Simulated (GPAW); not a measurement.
**Cost against accuracy in the optics of ScGaS3 (model structure)**

Settings are changed, step by step, from a base run on ScGaS3 (model structure). The structure is a model built here, which may or may not match a known phase. It was built so: All La replaced by Sc and O replaced by S in the Pm-3m structure of LaGaO3. The cell given below was relaxed beforehand with the unnamed code.

Method: DFT, RPBE, plane-wave PAW (GPAW data sets), scalar-relativistic, RPA, optical limit, in GPAW 26.7.0.

## (1) Set-up

It takes space group Pm-3m (No. 221, cubic). The conventional cell has a = 4.706 Å, b = 4.706 Å, c = 4.706 Å, α = 90.00°, β = 90.00°, γ = 90.00°. Ga has 6 S at 2.35 Å nearest. Nearest to Sc lie 12 S at 3.33 Å. Nearest to S lie 2 Ga at 2.35 Å and 4 Sc at 3.33 Å. All La replaced by Sc and O replaced by S in the Pm-3m structure of LaGaO3. Farther neighbours and most contacts between anions are not listed.

## (2) Ground state

The self-consistent density comes first; it also tells whether there is a gap, which decides the occupations and the need for a Drude term.

This step: DFT, RPBE, plane-wave PAW (GPAW data sets), scalar-relativistic, ground state (GPAW 26.7.0).

gs.py

```python
from ase import Atoms
from ase.dft.bandgap import bandgap
from gpaw import GPAW, PW, FermiDirac

atoms = Atoms(['Ga', 'Sc', 'S', 'S', 'S'],
              cell=[[4.70647720, 0.00000000, 0.00000000],
                    [0.00000000, 4.70647720, 0.00000000],
                    [0.00000000, 0.00000000, 4.70647720]],
              scaled_positions=[[0.00000000, 0.00000000, 1.00000000],
                                [0.50000000, 0.50000000, 0.50000000],
                                [0.50000000, 0.00000000, 0.00000000],
                                [0.00000000, 1.00000000, 0.50000000],
                                [0.00000000, 0.50000000, 0.00000000]],
              pbc=[True, True, True])
atoms.calc = GPAW(mode=PW(400), xc='RPBE', kpts={'size': (5, 5, 5), 'gamma': True},
                  occupations=FermiDirac(0.05), maxiter=150, txt='gs.txt')
print('energy (eV)', atoms.get_potential_energy())
print('Fermi level (eV)', atoms.calc.get_fermi_level())
print('valence electrons', atoms.calc.get_number_of_electrons())
print('gap (eV)', bandgap(atoms.calc, output=None)[0])
print('direct gap (eV)', bandgap(atoms.calc, direct=True, output=None)[0])
atoms.calc.write('gs.gpw')
```

Launch:

```bash
> OMP_NUM_THREADS=1 python gs.py
```

Numbers of over 12 decimals in the logs are rounded to 6 here.

The program printed:

```text
__  _  _
 | _ |_)|_||  |
 |__||  | ||/\| - 26.7.0

Versions:
  Python: 3.12.14
  ASE:    3.29.0
  Numpy:  2.5.5
  Scipy:  1.18.1
  Libxc:  7.0.0

Input parameters:
  mode=PW(ecut=400.0),
  kpts=MonkhorstPack(size=(5, 5, 5), gamma=True),
  maxiter=150,
  occupations=Occupations(name='fermi-dirac', width=0.05, fixmagmom=False),
  xc=XC(name='RPBE')

Diagonalizing LCAO Hamiltonian
Converting LCAO to pw mode
[...]
| band index |      eig [eV] | occ [0-2] |
|          0 |       -46.275 |     2.000 |
|        ... |               |           |
|          9 |         0.262 |     2.000 |
|         10 |         3.763 |     2.000 |
[...]
|         22 |         7.753 |     0.000 |
|         23 |        12.519 |     0.000 |

No gap
No difference between direct/indirect transitions

--- standard output ---
energy (eV) -20.023895
Fermi level (eV) 5.506766
valence electrons 32.0
gap (eV) 0.0
direct gap (eV) 0.0
[key lines of the parts left out:]
Converged in 12 steps
Free energy:     -20.032195
dipole moment: (-42.112296, -42.112296, -42.112296)  # |e|*Ang
```

Wall time 14 s (1 thread of Arm Neoverse V1, shared host); peak memory 0.16 GiB.

Numbers from this step:

```
energy       : -20.02 eV
Fermi energy : 5.507 eV
electrons    : 32
```

There are states at the Fermi level within the smearing, so the occupations stay smeared and the carriers get a Drude term.

## (3) Bands for the response

The response needs many more empty bands than the density does.

This step: DFT, RPBE, plane-wave PAW (GPAW data sets), scalar-relativistic, bands at fixed density (GPAW 26.7.0).

nscf.py

```python
from ase.dft.bandgap import bandgap
from gpaw import GPAW, FermiDirac

calc = GPAW('gs.gpw').fixed_density(kpts={'size': (8, 8, 8), 'gamma': True}, nbands=46, convergence={'bands': 40},
                                    occupations=FermiDirac(0.05), txt='nscf.txt')
print('gap (eV)', bandgap(calc, output=None)[0])
print('direct gap (eV)', bandgap(calc, direct=True, output=None)[0])
calc.write('full.gpw', mode='all')
```

Launch:

```bash
> OMP_NUM_THREADS=1 python nscf.py
```

The program printed:

```text
Diagonalizing LCAO Hamiltonian
Converting LCAO to pw mode
convergence criteria:
- Maximum integral of absolute [eigenst]ate change: 4e-08 eV^2 / valence electron
maximum number of iterations: 150

SCF iterations
|iter     |      energy | eigst |  dens |
|iter:   1||             | +2.90 |       |
|iter:   2||             | +1.98 |       |
|iter:   3||             | +1.55 |       |
[...]
|iter:  19||             | -6.72 |       |
|iter:  20||             | -7.16 |       |
|iter:  21||             | -7.53c|       |
SCF steps: 21
  __  _  _
 | _ |_)|_||  |
 |__||  | ||/\| - 26.7.0

Versions:
  Python: 3.12.14
  ASE:    3.29.0
  Numpy:  2.5.5
  Scipy:  1.18.1
  Libxc:  7.0.0

Input parameters:
  mode=PW(ecut=400.0),
  convergence={'bands': 40},
  gpts=array([24, 24, 24]),
  kpts=MonkhorstPack(size=(8, 8, 8), gamma=True),
  maxiter=150,
  nbands=46,
  occupations=Occupations(name='fermi-dirac', width=0.05, fixmagmom=False),
  parallel={},
  xc=XC(name='RPBE')

--- standard output ---
gap (eV) 0.0
direct gap (eV) 0.0
```

Run time: 1.9 min. Hardware: 1 thread; peak memory 0.23 GiB.

## (4) Dielectric function, RPA

Transitions between filled and empty bands, summed over the zone, give the optical response, so mesh, band count and broadening shape it.

The induced potential is part of this response.

This step: DFT, RPBE, plane-wave PAW (GPAW data sets), scalar-relativistic, RPA, optical limit (GPAW 26.7.0).

df.py

```python
from gpaw.response.df import DielectricFunction

df = DielectricFunction('full.gpw', frequencies={'type': 'nonlinear', 'domega0': 0.03, 'omega2': 8},
                        ecut=50,
                        eta=0.1,
                        nbands=40,
                        rate=0.05,
                        txt='df.txt')
for direction in ['x']:
    df.get_dielectric_function(xc='RPA', direction=direction, filename=f'df_{direction}.csv')
```

Launch:

```bash
> OMP_NUM_THREADS=1 python df.py
```

The program printed:

```text
Using integrator: PointIntegrator
NonLinearFrequencyDescriptor(from 0.000 to 67.765 eV, 502 points)
Nonperiodic BCs:  [False False False]
Using integrator: PointIntegrator
NonLinearFrequencyDescriptor(from 0.000 to 67.765 eV, 502 points)
Nonperiodic BCs:  [False False False]
Using integrator: PointIntegrator

Calculating chi0 body with:
    Ground state adapter containing:
    Number of spins: 1
    Number of kpoints: 512
    Number of irreducible kpoints: 35
    Number of completely occupied states: 11
    Number of partially occupied states: 22

[...]
Integral kind: spectral function wings

Calculating drude chi0 with:
    Number of frequency points:502
    Plasma frequency decay rate: 0.05 eV

    Ground state adapter containing:
    Number of spins: 1
    Number of kpoints: 512
    Number of irreducible kpoints: 35
    Number of completely occupied states: 11
    Number of partially occupied states: 22

Symmetries of q_c:
    Direct symmetries (Uq -> q): 48
    Indirect symmetries (TUq -> q): 0
In total 48 allowed symmetries.

35 groups of equivalent kpoints. 93.1640625% reduction.

Integral kind: intraband
Plasma frequency:
[[3.04-0.j 0.  -0.j 0.  +0.j]
 [0.  +0.j 3.04-0.j 0.  +0.j]
 [0.  +0.j 0.  +0.j 3.04-0.j]]
```

The job ended after 26 s (1 thread; peak memory 0.43 GiB).

The Im ε, E ∥ x has structure finer than the step of the table below, so its rows give means over 0.5 eV, whole bins alone (the curve runs from 0.305 to 15.4 eV). Peaks (eV: height): 1.01: 15.1, 1.66: 14.7, 4.84: 8.63, 8.15: 5.10.

Sum at mesh points, not converged in k. The Im ε, E ∥ x by photon energy; means over each step:

photon energy (eV), Im ε, E ∥ x and a bar:
```
      1.0       12.8 ############################
      1.5       13.6 ##############################
      2.0       10.8 #######################
      2.5        6.8 ##############
      3.0        5.2 ##########
      3.5        4.9 #########
      4.0        5.9 ############
      4.5        5.8 ###########
      5.0        6.8 ##############
      5.5        5.2 ##########
      6.0        4.3 ########
      6.5        4.6 #########
      7.0        4.0 #######
      7.5        4.3 ########
      8.0        4.9 ##########
      8.5        4.2 ########
      9.0        3.3 ######
      9.5        3.0 #####
     10.0        2.5 ####
     10.5        2.1 ###
     11.0        2.0 ###
     11.5        1.6 ##
     12.0        1.2 #
     12.5        1.1 #
     13.0        1.2 #
     13.5        1.0 
     14.0        1.0 
     14.5        0.9 
     15.0        0.9
```

## (5) Local-field cutoff, 15 eV

Local fields come from the short-wavelength part of the response; the cutoff sets how many plane waves describe it.

df.py: that of step 4 with these lines changed.

```diff
@@ -3,3 +3,3 @@
 df = DielectricFunction('full.gpw', frequencies={'type': 'nonlinear', 'domega0': 0.03, 'omega2': 8},
-                        ecut=50,
+                        ecut=15,
                         eta=0.1,
```

Launch:

```bash
> OMP_NUM_THREADS=1 python df.py
```

The program printed:

```text
Using integrator: PointIntegrator
NonLinearFrequencyDescriptor(from 0.000 to 67.765 eV, 502 points)
Nonperiodic BCs:  [False False False]
Using integrator: PointIntegrator
NonLinearFrequencyDescriptor(from 0.000 to 67.765 eV, 502 points)
Nonperiodic BCs:  [False False False]
Using integrator: PointIntegrator

Calculating chi0 body with:
    Ground state adapter containing:
    Number of spins: 1
    Number of kpoints: 512
    Number of irreducible kpoints: 35
    Number of completely occupied states: 11
    Number of partially occupied states: 22

[...]
Integral kind: spectral function wings

Calculating drude chi0 with:
    Number of frequency points:502
    Plasma frequency decay rate: 0.05 eV

    Ground state adapter containing:
    Number of spins: 1
    Number of kpoints: 512
    Number of irreducible kpoints: 35
    Number of completely occupied states: 11
    Number of partially occupied states: 22

Symmetries of q_c:
    Direct symmetries (Uq -> q): 48
    Indirect symmetries (TUq -> q): 0
In total 48 allowed symmetries.

35 groups of equivalent kpoints. 93.1640625% reduction.

Integral kind: intraband
Plasma frequency:
[[3.04-0.j 0.  -0.j 0.  +0.j]
 [0.  +0.j 3.04-0.j 0.  +0.j]
 [0.  +0.j 0.  +0.j 3.04-0.j]]
```

Wall time 22 s (1 thread); peak memory 0.28 GiB.

The local-field cutoff is low, so local fields may not be converged.

The Im ε has structure finer than the step of the table below, so its rows give means over 0.5 eV, whole bins alone (the curve runs from 0.305 to 15.4 eV). Peaks (eV: height): base run 1.01: 15.1, 1.66: 14.7, 4.84: 8.63, 8.15: 5.10; local-field cutoff, 15 eV 1.01: 15.2, 1.66: 14.9, 4.84: 9.01, 8.09: 6.76.

The runs together. Table of Im ε by photon energy; means over each step:

```csv
photon energy (eV),base run,"local-field cutoff, 15 eV"
1.0,12.8,12.9
1.5,13.6,13.8
2.0,10.8,10.9
2.5,6.79,6.82
3.0,5.17,5.25
3.5,4.92,4.97
4.0,5.93,6.10
4.5,5.77,6.11
5.0,6.80,7.23
5.5,5.24,5.56
6.0,4.32,4.51
6.5,4.57,4.90
7.0,3.98,4.46
7.5,4.30,5.61
8.0,4.95,6.59
8.5,4.18,5.10
9.0,3.25,4.27
9.5,3.00,3.71
10.0,2.54,2.92
10.5,2.08,2.41
11.0,2.03,2.28
11.5,1.59,1.69
12.0,1.25,1.38
12.5,1.12,1.39
13.0,1.16,1.42
13.5,1.05,1.14
14.0,1.01,1.09
14.5,0.905,0.923
15.0,0.903,0.872
```

## (6) Carrier damping, 0.01 eV

The Drude term's damping is changed.

df.py

```python
from gpaw.response.df import DielectricFunction

df = DielectricFunction('full.gpw', frequencies={'type': 'nonlinear', 'domega0': 0.03, 'omega2': 8},
                        ecut=50,
                        eta=0.1,
                        nbands=40,
                        rate=0.01,
                        txt='df.txt')
for direction in ['x']:
    df.get_dielectric_function(xc='RPA', direction=direction, filename=f'df_{direction}.csv')
```

Launch:

```bash
> OMP_NUM_THREADS=1 python df.py
```

The program printed:

```text
Using integrator: PointIntegrator
NonLinearFrequencyDescriptor(from 0.000 to 67.765 eV, 502 points)
Nonperiodic BCs:  [False False False]
Using integrator: PointIntegrator
NonLinearFrequencyDescriptor(from 0.000 to 67.765 eV, 502 points)
Nonperiodic BCs:  [False False False]
Using integrator: PointIntegrator

Calculating chi0 body with:
    Ground state adapter containing:
    Number of spins: 1
    Number of kpoints: 512
    Number of irreducible kpoints: 35
    Number of completely occupied states: 11
    Number of partially occupied states: 22

[...]
Integral kind: spectral function wings

Calculating drude chi0 with:
    Number of frequency points:502
    Plasma frequency decay rate: 0.01 eV

    Ground state adapter containing:
    Number of spins: 1
    Number of kpoints: 512
    Number of irreducible kpoints: 35
    Number of completely occupied states: 11
    Number of partially occupied states: 22

Symmetries of q_c:
    Direct symmetries (Uq -> q): 48
    Indirect symmetries (TUq -> q): 0
In total 48 allowed symmetries.

35 groups of equivalent kpoints. 93.1640625% reduction.

Integral kind: intraband
Plasma frequency:
[[3.04-0.j 0.  -0.j 0.  +0.j]
 [0.  +0.j 3.04-0.j 0.  +0.j]
 [0.  +0.j 0.  +0.j 3.04-0.j]]
```

It took 26 s on 1 thread; peak memory 0.43 GiB.

The Im ε has structure finer than the step of the table below, so its rows give means over 0.5 eV, whole bins alone (the curve runs from 0.305 to 15.4 eV). Peaks (eV: height): base run 1.01: 15.1, 1.66: 14.7, 4.84: 8.63, 8.15: 5.10; carrier damping, 0.01 eV 1.01: 14.4, 1.66: 14.5, 4.84: 8.62, 8.15: 5.10.

The runs together. Table of Im ε by photon energy; means over each step:

```csv
photon energy (eV),base run,"carrier damping, 0.01 eV"
1.0,12.8,12.0
1.5,13.6,13.4
2.0,10.8,10.7
2.5,6.79,6.74
3.0,5.17,5.14
3.5,4.92,4.90
4.0,5.93,5.92
4.5,5.77,5.76
5.0,6.80,6.80
5.5,5.24,5.23
6.0,4.32,4.32
6.5,4.57,4.56
7.0,3.98,3.98
7.5,4.30,4.30
8.0,4.95,4.95
8.5,4.18,4.18
9.0,3.25,3.25
9.5,3.00,3.00
10.0,2.54,2.54
10.5,2.08,2.08
11.0,2.03,2.03
11.5,1.59,1.59
12.0,1.25,1.25
12.5,1.12,1.12
13.0,1.16,1.16
13.5,1.05,1.05
14.0,1.01,1.01
14.5,0.905,0.904
15.0,0.903,0.903
```

## (7) One more variant

In this try the input is made faulty on purpose, to show what that does.

df.py

```python
from gpaw.response.df import DielectricFunction

df = DielectricFunction('full.gpw', frequencies={'type': 'nonlinear', 'domega0': 0.03, 'omega2': 8},
                        ecut=1,
                        eta=0.1,
                        nbands=40,
                        rate=0.05,
                        txt='df.txt')
for direction in ['x']:
    df.get_dielectric_function(xc='RPA', direction=direction, filename=f'df_{direction}.csv')
```

Launch:

```bash
> OMP_NUM_THREADS=1 python df.py
```

The program printed:

```text
Using integrator: PointIntegrator
NonLinearFrequencyDescriptor(from 0.000 to 67.765 eV, 502 points)
Nonperiodic BCs:  [False False False]
Using integrator: PointIntegrator
NonLinearFrequencyDescriptor(from 0.000 to 67.765 eV, 502 points)
Nonperiodic BCs:  [False False False]
Using integrator: PointIntegrator

Calculating chi0 body with:
    Ground state adapter containing:
    Number of spins: 1
    Number of kpoints: 512
    Number of irreducible kpoints: 35
    Number of completely occupied states: 11
    Number of partially occupied states: 22

    Linear response parametrization:
    q_c: [0.0, 0.0, 0.0]
    Number of frequency points: 502
    Planewave cutoff: 1.0
    Number of bands: 40
    Number of planewaves: 1
    Broadening (eta): 0.1

Integrating chi0 body.

Symmetries of q_c:
    Direct symmetries (Uq -> q): 48
    Indirect symmetries (TUq -> q): 0
In total 48 allowed symmetries.

35 groups of equivalent kpoints. 93.1640625% reduction.

Integral kind: spectral function

Calculating chi0 optical extensions with:
    Ground state adapter containing:
    Number of spins: 1
    Number of kpoints: 512
    Number of irreducible kpoints: 35
    Number of completely occupied states: 11
    Number of partially occupied states: 22

    Linear response parametrization:
    Number of frequency points: 502
    Planewave cutoff: 1.0
    Number of bands: 40
    Number of planewaves: 1
    Broadening (eta): 0.1
Integrating chi0 head and wings.

Symmetries of q_c:
    Direct symmetries (Uq -> q): 48
    Indirect symmetries (TUq -> q): 0
In total 48 allowed symmetries.

35 groups of equivalent kpoints. 93.1640625% reduction.

Integral kind: spectral function wings

Calculating drude chi0 with:
    Number of frequency points:502
    Plasma frequency decay rate: 0.05 eV

    Ground state adapter containing:
    Number of spins: 1
    Number of kpoints: 512
    Number of irreducible kpoints: 35
    Number of completely occupied states: 11
    Number of partially occupied states: 22

Symmetries of q_c:
    Direct symmetries (Uq -> q): 48
    Indirect symmetries (TUq -> q): 0
In total 48 allowed symmetries.

35 groups of equivalent kpoints. 93.1640625% reduction.

Integral kind: intraband
Plasma frequency:
[[3.04-0.j 0.  -0.j 0.  +0.j]
 [0.  +0.j 3.04-0.j 0.  +0.j]
 [0.  +0.j 0.  +0.j 3.04-0.j]]
```

It took 19 s on 1 thread; peak memory 0.28 GiB.

The run finished. A setting was moved off its sound value on purpose, so it serves as a test and not as the result.

The fault put into the input: a local-field cutoff so low that hardly any G vector is left.

The cure is to go back to the base run's input.

The Im ε has structure finer than the step of the table below, so its rows give means over 0.5 eV, whole bins alone (the curve runs from 0.305 to 15.4 eV). Peaks (eV: height): sound run 1.01: 15.1, 1.66: 14.7, 4.84: 8.63, 8.15: 5.10; this run 1.66: 16.5, 4.79: 10.3, 8.09: 7.02.

The runs together. The Im ε by photon energy; means over each step:

```csv
photon energy (eV),sound run,this run
1.0,12.8,13.4
1.5,13.6,15.2
2.0,10.8,11.9
2.5,6.79,7.42
3.0,5.17,5.69
3.5,4.92,5.65
4.0,5.93,7.21
4.5,5.77,7.26
5.0,6.80,8.10
5.5,5.24,6.27
6.0,4.32,5.33
6.5,4.57,5.61
7.0,3.98,4.72
7.5,4.30,6.02
8.0,4.95,6.80
8.5,4.18,4.79
9.0,3.25,4.00
9.5,3.00,3.43
10.0,2.54,2.56
10.5,2.08,2.19
11.0,2.03,1.99
11.5,1.59,1.60
12.0,1.25,1.46
12.5,1.12,1.45
13.0,1.16,1.41
13.5,1.05,1.00
14.0,1.01,0.938
14.5,0.905,0.784
15.0,0.903,0.591
```

## (8) Summary of results

**Reading.** The carriers' damping of 0.05 eV is typed, not computed; it shapes the response at the lowest energies. The curves end at 15 eV, about where the summed bands run out. In this version of GPAW the matrix elements of the optical limit are incomplete, which can lower ε − 1 by up to a tenth where first-row anions or d states rule, and shift it by more in d metals. GPAW's carrier term has the form −ωp²/(ω + i·rate)², which damps like twice the rate and fails at low energy, so the curves leave the lowest energies out. In the base run the sum runs over mesh points 0.17 Å⁻¹ apart with no interpolation, so peaks are partly noise of the mesh, and the Drude plasma energy, a sum over the Fermi surface, isn't converged.

[Machine, clock and banner lines and Python warnings are left out of the logs.]

[Logs are printed without paths, hosts, clocks, repeated set-up lines and the standing remarks that a program may print on its own settings, such as how far it seeks lower states.]

[Hosts, paths, dates, database ids (printed as entryN), source tags and the programs' standing remarks are cut or masked in the printed files.]
